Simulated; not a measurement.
# The substitutional impurity S_O in KLaPdO3 (C2/m) at charge −1, part 2 of 2

Wanted: the geometry of S_O at charge −1 in KLaPdO3 (C2/m), and the states that it brings. We take a cell of 24 host atoms with 1 O taken out and 1 S put in.

Plane-wave PAW DFT, PBEsol; relaxation and single points of a defect supercell at fixed charge in a uniform background.

So far: Set-up; Geometry, PBEsol.

## (3) Single point on the relaxed structure

Level of this step: plane-wave PAW DFT, PBEsol; single point of a charged defect supercell on the structure relaxed with PBEsol; PAW set soft_1.

The relaxed structure is kept and the sampling changed to a 2×2×2 shifted mesh. This run also reports how far each state near the gap is spread, and the spin density at the nuclei.

The sampling is now a 2×2×2 shifted mesh.

qm1_M1.point/input.yaml reads:

```yaml
crystal:
  checkpoint: "../qm1_M1.relax.run"
  host: checkpoint
total_charge: -1
basis:
  ecutwfc: 420
  xc_grid: 2
hamiltonian:
  xc: pbesol
  pseudopotentials: { kind: paw, paw: { folder: soft_1 }, xc_functional: pbe }
kpoints:
  mp_grid: { grid: [2, 2, 2], shift: [0.5, 0.5, 0.5] }
magnetization:
  spin_polarized: true
  initial_magnetization: 1
  spin_locking: { lock_magnetization: hard }
scf:
  occupations: { method: fermi_dirac, width: 0.01 }
  max_iter: 100
output:
  forces: true
  eigenvalues: true
  charged_corrections:
    epsilon: [[5.72, 0.0, 0.12], [0.0, 7.29, 0.0], [0.12, 0.0, 4.3]]
    static_epsilon: [[15.25, 0.0, -0.51], [0.0, 18.48, 0.0], [-0.51, 0.0, 9.98]]
    defect_position: [0.424455, 0.697821, 0.713589]
  eigenstates: { localisation: true }
  populations: true
  efg: {}
  band_densities: [{ bands: [v1, v1] }, { bands: [c1, c1] }]
  write_density: true
  write_potential: true
  volumetric_format: npy
  elf: true
checkpoint:
  read: "../qm1_M1.relax.run"
  write: "../qm1_M1.point.run"
  compress: false
  write_wavefunctions: false
  write_every: 100000
```

Command:

```sh
> dft run input.yaml --threads 4 --pin off --max-ram 15073MiB --backend cpu --events-out ev --progress --plain --runs-dir out
```

Numbers of over 12 decimals in the logs are rounded to 6 here.

Log:

```text
[...]
crystal.checkpoint: the structure is that of <dir>, a `relax` run, at its step 15: its result, under pbesol at a charge of -1 e; 24 atoms read, 0 with a starting moment; crystal.structure_sha256 for this input is
La: projections on atomic orbitals take those of the free atom [Kr 4d10] 4f0 5s2 5p6 5d1 6s2, of charge +0.00 (hamiltonian.pseudopotentials.projection_atoms); the dataset's partial waves leave at most 1.9e-5 of an orbital's norm unspanned inside its sphere
Pd, La: output.efg is read without spin–orbit coupling, which moves field gradients at and beside such atoms by some per cent and up to a factor of two; PAW files take it under magnetization.noncollinear and magnetization.spin_orbit
[...]
Crystal: 24 atoms, lattice volume = 377.356 Å³
Basis set: ecut = 420 eV, 7387 PW (Γ), exchange–correlation on 108×96×100 points (8 copies of the dense FFT grid, shifted against one another)
Bands: 137, of which v1, the nominal top of the filled ones, is band 113 counted from 1 (112 counted from 0)
Symmetry: 1 space group operations
[...]
k-points: 4 of 8 (time reversal used)
[...]
Stability of the state it starts from, as read at its close in the collinear treatment: not read negative (Ritz values of 1 − χ₀K, real part plus size of imaginary part, from 1.1 to 1.2, by its mixing steps under no symmetry); [...]
Starting moments: Σ|m| = 1 μB on 24 of 24 sites; this step starts from the density that it was given
[...]
iter 1 solved again at ethr=3.64e-6 eV; its pass at ethr=3.10e-3 eV (dr2=8.19e-3 eV) is discarded
SCF iter   1: F=—  HF=-65398.535980 eV  |F-HF|=—  |Δ(HF+E_count)|=         —  Δρ=1.43e-3 (↑1.43e-3 ↓5.24e-4)  dr2=1.43e-2  dr2_m=1.75e-3  M=1.000 μB ∫|m|=1.057 μB  β_m=0.30  ethr=3.64e-6  ⟨swp⟩=4.1  Hψ=7868  notcnv=0
eigensolver tolerance schedule calibrated: the retry pair's looser diagonalisation under-reported the residual by θ = 0.43 (0.15/decade); [...]
[...]
SCF iter   2: F=—  HF=-65398.537129 eV  |F-HF|=—  |Δ(HF+E_count)|=   1.15e-3  Δρ=2.15e-3 (↑2.15e-3 ↓4.66e-4)  dr2=3.83e-2  dr2_m=3.17e-3  M=1.000 μB ∫|m|=1.061 μB  β_m=0.17  ethr=2.99e-6  ⟨swp⟩=2.4  Hψ=1659  notcnv=0  recentre
[...]
SCF iter  10: F=-65398.535712 eV  HF=-65398.535712 eV  |F-HF|=4.40e-9  |Δ(HF+E_count)|=  1.46e-10  Δρ=1.01e-6 (↑1.01e-6 ↓8.10e-7)  dr2=1.12e-8  dr2_m=5.54e-10  M=1.000 μB ∫|m|=1.058 μB  ethr=2.09e-11  ⟨swp⟩=9.1  Hψ=6826  notcnv=0
SCF 1 converged in 10 iterations: F = -65398.535712 eV  dr2 = 1.12e-8
[...]
SCF converged after 10 iterations
[...]
Magnetization: 1.0000 μB (113.0000 up, 112.0000 down)
Absolute magnetization: 1.0573 μB (∫|ρ↑−ρ↓|, with the PAW one-centre terms)
[...]
Per-site moments (μB) at R_I (Å): [(0.000127964, 1.083523), (0.00130173, 1.068456), (0.00136505, 0.974873), [... 21 left out ...]
Free energy (F): -65398.535712 eV
[...]
Internal energy: -65398.533450 eV  (E = F + TS)
E sigma→0 (E₀):  -65398.534581 eV
Entropy (-TS):   -0.002262 eV (-0.094 meV/atom)
Fermi energy:    11.340479 (↑ 11.340494, ↓ 10.906062) eV
[...]
--- Forces (eV/Å), atoms counted from 1 ---
  atom   1  K     -0.00256340    -0.03324287     0.01895004
  atom   2  K     -0.01427627     0.04533124    -0.03652734
  atom   3  La     0.00802448     0.01340005     0.03959876
  [... 4 atoms left out ...]
  atom   8  O      0.00369765     0.04512872    -0.01740294
  atom   9  O     -0.02374962     0.06881439     0.06205682
  [... 1 atom left out ...]
  atom  11  S      0.03255278    -0.01896343    -0.00042914
  [... 2 atoms left out ...]
  atom  14  K      0.00217472     0.03535991     0.01593567
  atom  15  La    -0.04263613     0.00372816    -0.00933719
  [... 2 atoms left out ...]
  atom  18  Pd     0.00477230    -0.05003078    -0.00244020
  [... 2 atoms left out ...]
  atom  21  O     -0.02528449     0.04219824     0.01377653
  [... 3 atoms left out ...]
  max |Σ_I F_I| component: 1.67e-5 eV/Å
--- PAW observables at the nuclei: V_zz in 10²¹ V/m², potentials from the cell's mean, atoms counted from 1 ---
  atom   1  K  V_zz =    -1.854575   η = 0.5920   by run symmetry: allowed
            electrostatic potential = -2071.185860 V   contact ρ = 34985.816857 e/Å³   contact ρ_s (e/Å³): all electrons +0.003628, valence +0.003697
  atom   2  K  V_zz =    -2.820271   η = 0.2034   by run symmetry: allowed
[...]
atom   3  La V_zz =    +4.197139   η = 0.4242   by run symmetry: allowed
[...]
atom   8  O  V_zz =    +6.237001   η = 0.0554   by run symmetry: allowed
[...]
atom   9  O  V_zz =   +13.227961   η = 0.4364   by run symmetry: allowed
[...]
atom  11  S  V_zz =   +12.358050   η = 0.1901   by run symmetry: allowed
[...]
atom  14  K  V_zz =    -2.511221   η = 0.0880   by run symmetry: allowed
[...]
atom  15  La V_zz =    -5.570092   η = 0.6688   by run symmetry: allowed
[...]
atom  18  Pd V_zz =    +6.838323   η = 0.1310   by run symmetry: allowed
[...]
atom  21  O  V_zz =   +13.602269   η = 0.3889   by run symmetry: allowed
[...]
F Makov-Payne    = n/a  (the rows are of the electrons' constant alone; dft place-levels tells what screens the charge)
[...]
--- Band table (eV; the first three rows and the last of 8) ---
[...]
[... further k-points left out ...]
--- Löwdin populations: 24 sites ---
  site symbol       q [e]    m [muB]
     0      K      8.3362    -0.0006
     1      K      8.2968     0.0012
     2     La     10.5971     0.0009
  [... 4 atoms left out ...]
     7      O      6.6501     0.0292
     8      O      6.7264     0.0227
  [... 1 atom left out ...]
    10      S      6.6381     0.0126
  [... 2 atoms left out ...]
    13      K      8.3116     0.0007
    14     La     10.5923     0.0004
  [... 2 atoms left out ...]
    17     Pd     16.8739     0.0515
  [... 2 atoms left out ...]
    20      O      6.7379     0.0184
  [... 3 atoms left out ...]
  spilling = 0.006289 (of n_electrons = 225.000000)
--- Band densities, each state counted as filled ---
  window                                       electrons  max residual (eV)  cut levels
  bands: [v1, v1]                    1.000000 + 1.000000             9.8e-5           0
  bands: [c1, c1]                    1.000000 + 1.000000             7.8e-5           0
```

Run time: 35 s. Hardware: 4 threads of Arm Neoverse V1, shared host; peak memory 1.4 GiB.

Reading the cycles: dr2 is the Hartree energy of the density residual (eV), the measure of convergence; HF is the Harris–Foulkes estimate of the energy, which meets the free energy F at convergence.

Under PBEsol at a 2×2×2 shifted mesh the largest force component on this structure is 0.07 eV/Å.

States next to the filling edge at the first k-point, on the run's own zero (eigenstates.tsv). The participation number counts the atoms that a state is spread over, of 24; bands count from 0.

| spin | band | energy (eV) | occupation | participation | largest share on | share |
| --- | --- | --- | --- | --- | --- | --- |
| down | 106 | 9.531 | 1.00 | 9.2 | Pd6 | 0.19 |
| down | 107 | 9.644 | 1.00 | 9.0 | Pd17 | 0.19 |
| down | 108 | 9.816 | 1.00 | 10.9 | Pd6 | 0.17 |
| down | 109 | 9.902 | 1.00 | 10.3 | Pd18 | 0.16 |
| down | 110 | 10.239 | 1.00 | 4.8 | Pd5 | 0.28 |
| down | 111 | 10.380 | 1.00 | 7.8 | Pd5 | 0.23 |
| down | 112 | 11.423 | 0.00 | 5.9 | Pd18 | 0.28 |
| down | 113 | 11.670 | 0.00 | 5.2 | Pd17 | 0.31 |
| down | 114 | 12.553 | 0.00 | 10.3 | Pd6 | 0.22 |
| down | 115 | 12.911 | 0.00 | 11.1 | Pd17 | 0.19 |
| down | 116 | 13.252 | 0.00 | 16.2 | Pd17 | 0.12 |
| up | 107 | 9.588 | 1.00 | 9.3 | Pd6 | 0.21 |
| up | 108 | 9.776 | 1.00 | 11.4 | Pd6 | 0.16 |
| up | 109 | 9.863 | 1.00 | 10.5 | Pd18 | 0.16 |
| up | 110 | 10.135 | 1.00 | 4.9 | Pd5 | 0.28 |
| up | 111 | 10.303 | 1.00 | 8.6 | Pd5 | 0.21 |
| up | 112 | 11.294 | 0.99 | 6.8 | Pd17 | 0.27 |
| up | 113 | 11.360 | 0.12 | 7.4 | Pd18 | 0.25 |
| up | 114 | 12.489 | 0.00 | 11.4 | Pd6 | 0.20 |
| up | 115 | 12.688 | 0.00 | 9.9 | Pd5 | 0.21 |
| up | 116 | 13.179 | 0.00 | 16.7 | Pd6 | 0.13 |
| up | 117 | 13.537 | 0.00 | 17.5 | La15 | 0.09 |

Valence electrons by atom (Löwdin), nearest atoms first, with the excess over far atoms of the same element, which can also hold differences between inequivalent host sites (the log counts sites from 0):

| atom | distance from the centre (Å) | electrons | excess |
| --- | --- | --- | --- |
| S11 | 0.47 | 6.638 | - |
| Pd18 | 2.08 | 16.874 | 0.080 |
| La3 | 2.60 | 10.597 | 0.067 |
| La15 | 2.61 | 10.592 | 0.062 |
| O21 | 2.82 | 6.738 | -0.041 |
| O9 | 2.88 | 6.726 | -0.052 |
| K1 | 2.97 | 8.336 | 0.036 |
| O8 | 3.06 | 6.650 | -0.128 |

The largest moments in the atoms' spheres: Pd17 0.27, Pd5 0.20, Pd18 0.05, O10 0.05, O22 0.05, O12 0.05 μB.

Isotropic hyperfine couplings from the contact spin densities (Fermi contact term with core polarisation, no dipolar part), the largest:

| atom | isotope | distance from the centre (Å) | contact spin density (e/Å³) | A (MHz) |
| --- | --- | --- | --- | --- |
| O22 | 17O | 4.24 | 1.21 | -108.4 |
| O10 | 17O | 4.24 | 1.17 | -105.0 |
| Pd17 | 105Pd | 5.41 | -0.913 | 27.8 |
| O9 | 17O | 2.88 | 0.255 | -22.9 |
| O21 | 17O | 2.82 | 0.255 | -22.9 |
| O12 | 17O | 4.05 | 0.185 | -16.7 |
| O20 | 17O | 5.06 | 0.171 | -15.4 |
| O24 | 17O | 4.03 | 0.128 | -11.5 |
| La16 | 139La | 4.62 | 0.117 | 11.0 |
| O8 | 17O | 3.06 | 0.112 | -10.1 |

Spin density in the ac plane at fractional y = 0.698, through the centre, with atoms of K and La and O and S within 0.45 Å of it.

Values in units of 1e-2 e/Å³, 11 rows by 16 columns, each cell a mean:
```
0.0 0.0 0.1 0.1 0.0 0.0 0.0 0.0 0.0 0.0 0.1 0.1 0.0 0.0 0.0 0.0
0.0 0.0 0.0 0.0 0.0 0.0 0.0 0.0 0.0 0.0 0.0 0.0 0.0 0.0 0.0 0.0
0.0 0.0 0.0 0.0 0.0 0.0 0.1 0.1 0.0 0.0 0.0 0.0 0.0 0.0 0.2 0.3
0.0 0.0 0.0 0.0 0.0 0.1 0.2 0.2 0.1 0.0 0.0 0.0 0.0 0.0 0.4 0.5
0.0 0.0 0.0 0.0 0.0 0.1 0.2 0.2 0.1 0.0 0.0 0.0 0.0 0.0 0.0 0.0
0.0 0.0 0.0 0.0 0.0 0.0 0.0 0.0 0.0 0.0 0.0 0.0 0.0 0.0 0.0 0.0
0.0 0.1 0.1 0.0 0.0 0.0 0.0 0.0 0.0 0.0 0.0 0.0 0.0 0.0 0.0 0.0
0.0 0.0 0.0 0.0 0.0 0.0 0.0 0.0 0.0 0.0 0.0 0.0 0.0 0.0 0.0 0.0
0.1 0.0 0.0 0.0 0.0 0.1 0.5 0.5 0.1 0.0 0.0 0.0 0.0 0.1 1.1 1.1
0.3 0.0 0.0 0.0 0.0 0.2 3.0 3.0 0.2 0.0 0.0 0.0 0.0 0.2 4.0 4.1
0.0 0.0 0.0 0.0 0.0 0.0 0.3 0.3 0.0 0.0 0.0 0.0 0.0 0.0 0.2 0.2
```
Columns run along a (7.9 Å), rows up along c (7.4 Å). Atoms in or near the plane, at fractional coordinates: K at (0.15, 0.42), La at (0.17, 0.93), O at (0.42, 0.12), S at (0.42, 0.65), K at (0.72, 0.43), La at (0.68, 0.93), O at (0.92, 0.13), O at (0.93, 0.72).

Electrostatic potential energy in the ac plane at fractional y = 0.698, through the centre, with atoms of K and La and O and S within 0.45 Å of it. With pseudopotentials it is smooth inside the atoms' cores, unlike the true potential.

Ten even steps from '0' (-32 eV) to '9' (14 eV), each cell a mean:
```
7314404899985135127999
7315504799985136126999
8511115899986211147999
8753357899998643478877
7987788865688877898412
6999999620168999998200
8999998401038999999523
9999999510058999999988
9988899853589988889999
9753589998999863368999
8400158999999620037999
7300048999999610027899
8510168999999731148999
9854689999999875679999
9988899999999998899999
9999999986799999999756
7999999831289999998301
7988889820179988898301
8864468853488754578756
8520026899997310158999
```
Columns run along a (7.9 Å; values clipped at the 3rd and 97th percentile), rows up along c (7.4 Å). Atoms in or near the plane, at fractional coordinates: K at (0.15, 0.42), La at (0.17, 0.93), O at (0.42, 0.12), S at (0.42, 0.65), K at (0.72, 0.43), La at (0.68, 0.93), O at (0.92, 0.13), O at (0.93, 0.72).

ELF in the ac plane at fractional y = 0.698, through the centre, with atoms of K and La and O and S within 0.45 Å of it. It is the smooth field of the valence electrons, not physical close to the nuclei.

Values, 11 rows by 16 columns, each cell a mean:
```
0.40 0.75 0.22 0.36 0.77 0.27 0.14 0.14 0.27 0.77 0.37 0.22 0.75 0.41 0.09 0.09
0.31 0.67 0.68 0.72 0.64 0.23 0.34 0.34 0.23 0.65 0.71 0.67 0.69 0.30 0.45 0.47
0.66 0.25 0.33 0.32 0.32 0.66 0.77 0.78 0.65 0.30 0.33 0.35 0.23 0.61 0.73 0.71
0.75 0.29 0.04 0.14 0.67 0.82 0.28 0.32 0.83 0.64 0.11 0.03 0.22 0.71 0.75 0.73
0.23 0.18 0.30 0.18 0.39 0.80 0.71 0.73 0.80 0.36 0.19 0.34 0.22 0.20 0.49 0.52
0.39 0.80 0.83 0.78 0.29 0.32 0.70 0.70 0.31 0.27 0.79 0.83 0.81 0.44 0.05 0.04
0.61 0.85 0.74 0.85 0.54 0.05 0.10 0.10 0.04 0.49 0.86 0.77 0.85 0.62 0.05 0.05
0.17 0.53 0.72 0.61 0.18 0.08 0.22 0.22 0.08 0.14 0.55 0.68 0.49 0.16 0.23 0.23
0.52 0.12 0.06 0.04 0.13 0.53 0.74 0.75 0.55 0.14 0.03 0.05 0.13 0.52 0.76 0.76
0.66 0.19 0.21 0.19 0.20 0.68 0.68 0.68 0.70 0.20 0.18 0.20 0.20 0.66 0.69 0.70
0.31 0.56 0.76 0.75 0.47 0.36 0.70 0.71 0.36 0.46 0.76 0.76 0.56 0.31 0.60 0.60
```
Columns run along a (7.9 Å), rows up along c (7.4 Å). Atoms in or near the plane, at fractional coordinates: K at (0.15, 0.42), La at (0.17, 0.93), O at (0.42, 0.12), S at (0.42, 0.65), K at (0.72, 0.43), La at (0.68, 0.93), O at (0.92, 0.13), O at (0.93, 0.72).

## (4) A series in k-mesh

qm1_M1.s0/input.yaml reads:

```yaml
crystal:
  checkpoint: "../qm1_M1.relax.run"
  host: checkpoint
total_charge: -1
basis:
  ecutwfc: 420
  xc_grid: 2
hamiltonian:
  xc: pbesol
  pseudopotentials: { kind: paw, paw: { folder: soft_1 }, xc_functional: pbe }
kpoints:
  mp_grid: { grid: [1, 1, 1] }
magnetization:
  spin_polarized: true
  initial_magnetization: 1
  spin_locking: { lock_magnetization: hard }
scf:
  occupations: { method: fermi_dirac, width: 0.01 }
  max_iter: 100
output:
  forces: true
  eigenvalues: true
  charged_corrections:
    epsilon: [[5.72, 0.0, 0.12], [0.0, 7.29, 0.0], [0.12, 0.0, 4.3]]
    static_epsilon: [[15.25, 0.0, -0.51], [0.0, 18.48, 0.0], [-0.51, 0.0, 9.98]]
    defect_position: [0.424455, 0.697821, 0.713589]
checkpoint:
  read: "../qm1_M1.relax.run"
  write: "../qm1_M1.s0.run"
  compress: false
  write_wavefunctions: false
  write_every: 100000
```

Single points on the same structure, on Arm Neoverse V1, shared host:

| setting | threads | energy less the last (eV) | largest force (eV/Å) | SCF cycles | time | peak memory (GiB) |
| --- | --- | --- | --- | --- | --- | --- |
| 1x1x1 Gamma | 4 | 2.0860 | 0.439 | 13 | 6.5 s | 0.67 |
| 1x1x1 zone corner | 4 | -0.8409 | 0.496 | 19 | 7.2 s | 0.82 |
| 2x2x2 Gamma | 4 | -0.1286 | 0.467 | 11 | 30 s | 1.7 |
| 2x2x2 shifted | 4 | 0.1190 | 0.074 | 10 | 29 s | 1.4 |
| 3x3x3 Gamma | 4 | 0.0000 | 0.249 | 13 | 1.7 min | 2.0 |

## (5) Results

| Item | Value |
| --- | --- |
| charge | −1 |
| total moment | 1.00 μB, locked in the input |
| energy gained in the first finished relaxation of this state as set up | 2.33 eV, from the randomly displaced start |
| largest displacement from the ideal sites | 0.48 Å |
| neighbours of S11 | Pd 2.27, K 2.78, K 2.85, K 2.88, La 2.90, La 2.91 Å |
| move of S11 off its site | 0.48 Å |
| states at the filling edge | filled in part |
| largest moment in an atom's sphere | 0.27 μB on Pd17 |

What this shows: At charge −1 the cell relaxes by 2.33 eV from its start (a figure that depends in part on that start) in its first finished relaxation; after the last one (PBEsol) atoms stand up to 0.48 Å from the ideal sites. The energy fell by 2.327 eV from the randomly displaced start; against the sites as typed, S11 ends farthest off, by 0.48 Å, once the mean shift is taken out. Under PBEsol at a 2×2×2 shifted mesh, some levels at the filling edge are filled in part, under a smearing of 0.01 eV. Limits: the images are only 6.9 Å apart; PBEsol makes the gap too small and tends to spread out bound carriers; spin–orbit coupling, which can matter with heavy atoms, is left out.

[Logs are printed without paths, hosts, clocks, repeated set-up lines and the standing remarks that a program may print on its own settings, such as how far it seeks lower states.]

[Hosts, paths, dates, database ids (printed as entryN), source tags and the programs' standing remarks are cut or masked in the printed files.]

[A defect's name tells the site on which it was built; relaxed atoms can leave that site.]

[For some hosts the program warned that the k-mesh of the response run may be too coarse for force constants and the static dielectric constant; such warnings are not shown here.]
